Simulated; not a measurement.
# H_i (antibonding, by C) in SiC (P6_3mc), charge 0, part 2 of 2

Wanted: the geometry of H_i (antibonding, by C) at charge 0 in SiC (P6_3mc), and the states that it brings. We take a cell of 108 host atoms with 1 H put in.

Plane-wave PAW DFT, r2SCAN; relaxation and single points of a defect supercell.

So far: The structure; Geometry, r2SCAN.

### 2. Geometry, r2SCAN (continued)

Level of this step: plane-wave PAW DFT, r2SCAN; relaxation of all atoms of a defect supercell; PAW set soft_1.

Step by step:

```tsv
step	energy less that of the first step (eV)	largest force component (eV/Å)
1	0.0000	2.2872
2	-2.6347	1.0866
3	-2.9957	5.2711
4	-3.5014	0.7377
5	-3.5211	0.1247
6	-3.5267	0.1213
7	-3.5568	0.5600
8	-3.5782	0.6218
9	-3.6447	1.3483
10	-3.7830	2.2500
11	-3.9377	2.4318
12	-4.1514	1.1461
13	-4.2335	0.3017
14	-4.2362	0.1927
15	-4.2373	0.2860
16	-4.2422	0.0871
17	-4.2424	0.0177
18	-4.2424	0.0177
```

The atoms that moved most (Å, from the sites as typed, ahead of the random displacement):

```tsv
atom	dx	dy	dz	length
H109	0.893	-0.513	0.428	1.115
Si51	-0.003	0.001	0.654	0.654
C59	-0.013	0.008	-0.288	0.288
Si101	-0.013	0.044	-0.076	0.089
Si53	-0.044	-0.010	-0.075	0.088
Si89	0.014	-0.008	-0.074	0.075
C57	-0.049	0.028	0.035	0.067
C45	-0.006	-0.056	0.033	0.065
```

The largest force component ends at 0.0177 eV/Å, within the tolerance of 0.02 eV/Å. The energy fell by 4.24 eV, counted from the randomly displaced start.

Neighbours of H109 at the end:

```tsv
atom	distance (Å)
C59	1.090
Si51	1.768
Si101	2.382
Si53	2.384
Si89	2.387
C57	2.563
C93	2.584
C45	2.587
```

Among the bonds that opened: Si51–C59 1.92 to 2.86 Å.

### 3. Single point on the relaxed structure

The relaxed structure is kept and the sampling changed to a 2×2×2 shifted mesh. This run also reports how far each state near the gap is spread, and the spin density at the nuclei.

The sampling is now a 2×2×2 shifted mesh.

Contents of q0_M1.point/input.yaml:

```yaml
crystal:
  checkpoint: "../q0_M1.relax.run"
  host: checkpoint
basis:
  ecutwfc: 500
  xc_grid: 2
hamiltonian:
  xc: r2scan
  pseudopotentials: { kind: paw, paw: { folder: soft_1 } }
kpoints:
  mp_grid: { grid: [2, 2, 2], shift: [0.5, 0.5, 0.5] }
magnetization:
  spin_polarized: true
  initial_magnetization: 1
  spin_locking: { lock_magnetization: hard }
scf:
  occupations: { method: fermi_dirac, width: 0.01 }
  max_iter: 80
output:
  forces: true
  eigenvalues: true
  charged_corrections:
    epsilon: [7.09, 7.09, 7.35]
    static_epsilon: [10.43, 10.43, 10.95]
    defect_position: [0.490717, 0.509283, 0.565909]
  eigenstates: { localisation: true }
  populations: true
  efg: {}
checkpoint:
  read: "../q0_M1.relax.run"
  write: "../q0_M1.point.run"
  compress: false
  write_wavefunctions: false
  write_every: 100000
```

The run is started by

```bash
dft run input.yaml --threads 8 --pin off --max-ram 15073MiB --backend cpu --events-out ev --progress --plain --runs-dir out
```

Numbers of over 12 decimals in the logs are rounded to 6 here.

Output:

```text
[...]
crystal.checkpoint: the structure is that of <dir>, a `relax` run, at its step 18: its result, under r2scan at a charge of 0 e; 109 atoms read, 0 with a starting moment; crystal.structure_sha256 for this input is
[...]
Crystal: 109 atoms, lattice volume = 1167.076 Å³
Basis set: ecut = 500 eV, 29623 PW (Γ), exchange–correlation on 144×144×240 points (8 copies of the dense FFT grid, shifted against one another)
Bands: 326, of which v1, the nominal top of the filled ones, is band 217 counted from 1 (216 counted from 0)
Symmetry: 1 space group operations
[...]
k-points: 4 of 8 (time reversal used)
[...]
Stability of the state it starts from, as read at its close in the collinear treatment: not read, because the mixer in use, unlike msr1, does not test its closes by its own steps (another_mixer); its run was given moments
Starting moments: Σ|m| = 1 μB on 109 of 109 sites; this step starts from the density that it was given
[...]
SCF iter  11: F=-48143.631608 eV  HF=-48143.631608 eV  |F-HF|=1.31e-10  |Δ(HF+E_count)|=   3.27e-9  Δρ=3.02e-7 (↑3.02e-7 ↓2.95e-7)  dr2=2.80e-9  dr2_τ=1.64e-11  dr2_m=5.65e-11  M=1.000 μB ∫|m|=1.146 μB  ethr=2.36e-12  ⟨swp⟩=3.0  Hψ=5605  notcnv=0
SCF 1 converged in 11 iterations: F = -48143.631608 eV  dr2 = 2.80e-9
[...]
this state was not tested for a lower state beside it, because the mixer in use, unlike msr1, does not test its closes by its own steps (another_mixer; see scf.mixing.algorithm and scf.lower_state_search)
SCF converged after 11 iterations
Magnetization: 1.0000 μB (217.0000 up, 216.0000 down)
Absolute magnetization: 1.1498 μB (∫|ρ↑−ρ↓|, with the PAW one-centre terms)
[...]
Per-site moments (μB) at R_I (Å): [(0.00138765, 0.786406), (0.000161445, 0.784943), (0.00344613, 0.785159), [... 106 left out ...]
Free energy (F): -48143.631608 eV
[...]
Internal energy: -48143.631608 eV  (E = F + TS)
E sigma→0 (E₀):  -48143.631608 eV
Fermi energy:    10.907985 (↑ 10.998490, ↓ 10.059174) eV
[...]
--- Forces (eV/Å), atoms counted from 1 ---
  atom   1  Si     0.02194122    -0.01210990     0.03998054
  atom   2  Si    -0.03713416     0.01225657     0.02503170
  [... 12 atoms left out ...]
  atom  15  Si     0.05370604    -0.00404257     0.04509262
  [... 7 atoms left out ...]
  atom  23  C     -0.03349558     0.01696343    -0.02034029
  [... 27 atoms left out ...]
  atom  51  Si     0.02628802    -0.00854019     0.08137829
  [... 1 atom left out ...]
  atom  53  Si     0.05167351    -0.00289634     0.01315066
  [... 3 atoms left out ...]
  atom  57  C     -0.05319389     0.02849474    -0.04270771
  [... 1 atom left out ...]
  atom  59  C     -0.04071470     0.02353923    -0.04710271
  [... 3 atoms left out ...]
  atom  63  Si     0.03218698    -0.04655548     0.04283545
  [... 7 atoms left out ...]
  atom  71  C     -0.03120972     0.01762997    -0.02062657
  [... 29 atoms left out ...]
  atom 101  Si     0.02787411    -0.04193026     0.01836320
  [... 7 atoms left out ...]
  atom 109  H     -0.00648634     0.00306024    -0.02247343
  max |Σ_I F_I| component: 3.79e-2 eV/Å
--- PAW observables at the nuclei: V_zz in 10²¹ V/m², potentials from the cell's mean, atoms counted from 1 ---
  [... 28 lines on atoms farther from the defect left out ...]
  atom  15  Si V_zz =    -0.392541   η = 0.8576   by run symmetry: allowed
            electrostatic potential = -1360.592137 V   contact ρ = 12850.893894 e/Å³   contact ρ_s (e/Å³): all electrons +0.064198, valence +0.062411
  [... 14 lines on atoms farther from the defect left out ...]
  atom  23  C  V_zz =    +0.113881   η = 0.8429   by run symmetry: allowed
[...]
atom  51  Si V_zz =    +3.496688   η = 0.0100   by run symmetry: allowed
[...]
atom  53  Si V_zz =    -0.596588   η = 0.7334   by run symmetry: allowed
[...]
atom  57  C  V_zz =    +0.679062   η = 0.1797   by run symmetry: allowed
[...]
atom  59  C  V_zz =    +1.739526   η = 0.0118   by run symmetry: allowed
[...]
atom  63  Si V_zz =    -0.397640   η = 0.8489   by run symmetry: allowed
[...]
atom  71  C  V_zz =    +0.115552   η = 0.8421   by run symmetry: allowed
[...]
atom 101  Si V_zz =    -0.601673   η = 0.7427   by run symmetry: allowed
[...]
atom 109  H  V_zz =    +3.641316   η = 0.0008   by run symmetry: allowed
[...]
--- Band table (eV; the first three rows and the last of 8) ---
[...]
[... further k-points left out ...]
--- Löwdin populations: 109 sites ---
  site symbol       q [e]    m [muB]
     0     Si      2.9621     0.0054
     1     Si      2.9586     0.0004
  [... 12 atoms left out ...]
    14     Si      2.9710     0.0130
  [... 7 atoms left out ...]
    22      C      4.9447     0.0019
  [... 27 atoms left out ...]
    50     Si      3.1401     0.4366
  [... 1 atom left out ...]
    52     Si      2.9573     0.0032
  [... 3 atoms left out ...]
    56      C      4.9424     0.0132
  [... 1 atom left out ...]
    58      C      4.8631     0.0377
  [... 3 atoms left out ...]
    62     Si      2.9709     0.0130
  [... 7 atoms left out ...]
    70      C      4.9447     0.0019
  [... 29 atoms left out ...]
   100     Si      2.9573     0.0032
  [... 7 atoms left out ...]
   108      H      0.8672    -0.0043
  spilling = 0.010143 (of n_electrons = 433.000000)
```

Elapsed: 4.1 min, on 8 threads of Arm Neoverse V2, shared host; peak memory 11 GiB; 32 min of CPU time.

Reading the cycles: dr2 is the Hartree energy of the density residual (eV), the measure of convergence; HF is the Harris–Foulkes estimate of the energy, which meets the free energy F at convergence.

Under r2SCAN at a 2×2×2 shifted mesh the largest force component on this structure is 0.10 eV/Å, so it isn't at rest in these settings.

From eigenstates.tsv, first k-point; energies on the run's zero. The participation number counts the atoms that a state is spread over, of 109; bands count from 0.

```tsv
spin	band	energy (eV)	occupation	participation	largest share on	share
down	210	8.108	1.00	76.7	C84	0.02
down	211	8.247	1.00	71.9	C20	0.03
down	212	8.341	1.00	75.6	C106	0.02
down	213	8.379	1.00	73.7	C46	0.03
down	214	8.449	1.00	82.3	C79	0.02
down	215	8.581	1.00	80.7	C34	0.02
down	216	11.390	0.00	31.6	Si51	0.14
down	217	11.720	0.00	94.1	Si40	0.02
down	218	11.852	0.00	67.7	Si64	0.03
down	219	12.001	0.00	93.6	Si75	0.02
down	220	12.175	0.00	91.1	Si51	0.02
up	211	8.239	1.00	71.9	C20	0.03
up	212	8.334	1.00	76.0	C106	0.02
up	213	8.371	1.00	73.7	C46	0.03
up	214	8.441	1.00	82.9	C79	0.02
up	215	8.573	1.00	80.3	C34	0.02
up	216	10.492	1.00	13.0	Si51	0.24
up	217	11.710	0.00	95.7	Si40	0.02
up	218	11.804	0.00	68.2	Si16	0.03
up	219	11.987	0.00	95.6	Si75	0.02
up	220	12.109	0.00	77.3	Si75	0.02
up	221	12.386	0.00	100.5	Si17	0.02
```

Under r2SCAN at the first k-point of a 2×2×2 shifted mesh, the highest filled state is spin up, spread over 13 of 109 atoms, and the lowest empty one, 0.90 eV above it, is spin down, spread over 32 of 109 atoms.

Löwdin populations of the atoms near the centre, and their excess over far atoms of the same element, which can also hold differences between inequivalent host sites (the log counts sites from 0):

```tsv
atom	distance from the centre (Å)	electrons	excess
H109	1.11	0.867	-
C59	1.23	4.863	-0.088
Si53	1.93	2.957	-0.011
Si101	1.93	2.957	-0.011
C71	2.31	4.945	-0.007
C23	2.31	4.945	-0.007
C57	2.36	4.942	-0.009
Si51	2.43	3.140	0.171
```

The largest moments in the atoms' spheres: Si51 0.07, C67 0.01, C31 0.01, C43 0.01, C91 0.01, C55 0.01 μB.

Contact couplings A = (2/3) μ0 ge μB gN μN ρs / (2S h), for each element's most abundant magnetic isotope:

```tsv
atom	isotope	distance from the centre (Å)	contact spin density (e/Å³)	A (MHz)
Si51	29Si	2.43	1.49	-196.0
C59	13C	1.23	0.260	43.3
C93	13C	3.38	0.138	23.0
C45	13C	3.38	0.138	22.9
C57	13C	2.36	0.132	22.0
C31	13C	6.37	0.131	21.7
C43	13C	6.37	0.130	21.7
C67	13C	5.39	0.128	21.3
Si37	29Si	4.84	0.160	-21.1
Si85	29Si	4.84	0.159	-21.0
```

From the caveats of place-levels on the r2SCAN run of this state at a 2×2×2 shifted mesh, each cut to its opening words:

- charge 0 (1 μB): flagged: stability check not made

### 4. Results

```json
{"charge": "0", "total moment": "1.00 μB, locked in the input", "energy gained in the first finished relaxation of this state as set up": "4.24 eV, from the start as set up", "largest displacement from the places given at the start": "1.12 Å", "neighbours of H109": "C 1.09, Si 1.77, Si 2.38, Si 2.38, Si 2.39, C 2.56, C 2.58, C 2.59 Å", "highest filled state at the first k-point": "spin up, spread over 13 of 109 atoms", "lowest empty state at the first k-point": "0.90 eV above it, spin down, spread over 32 of 109 atoms", "largest contact hyperfine coupling": "-196 MHz (29Si, Si51)"}
```

What this shows: At charge 0 the cell relaxes by 4.24 eV from its start (a figure that depends in part on that start) in its first finished relaxation; after the last one (r2SCAN) atoms stand up to 1.12 Å from the places given at the start; at the first k-point the highest filled state is spread over 13 of 109 atoms and the lowest empty one lies 0.90 eV above it. place-levels (r2SCAN) holds charge 0 at 1 μB, and puts (+1/0) at 1.67 eV and (0/−1) at 2.27 eV above the valence top, with a gap of 2.37 eV. The energy fell by 4.242 eV from the randomly displaced start; against the sites as typed, H109 ends farthest off, by 1.12 Å. H109 ends 1.11 Å from where it was put, so the defect's name tells the start alone. Limits: r2SCAN makes the gap too small and tends to spread out bound carriers; force components of up to 0.10 eV/Å remain in a run at the final settings.

[Logs are printed without paths, hosts, clocks, repeated set-up lines and the standing remarks that a program may print on its own settings, such as how far it seeks lower states.]

[Hosts, paths, dates, database ids (printed as entryN), source tags and the programs' standing remarks are cut or masked in the printed files.]

[A defect's name tells the site on which it was built; relaxed atoms can leave that site.]

[For some hosts the program warned that the k-mesh of the response run may be too coarse for force constants and the static dielectric constant; such warnings are not shown here.]
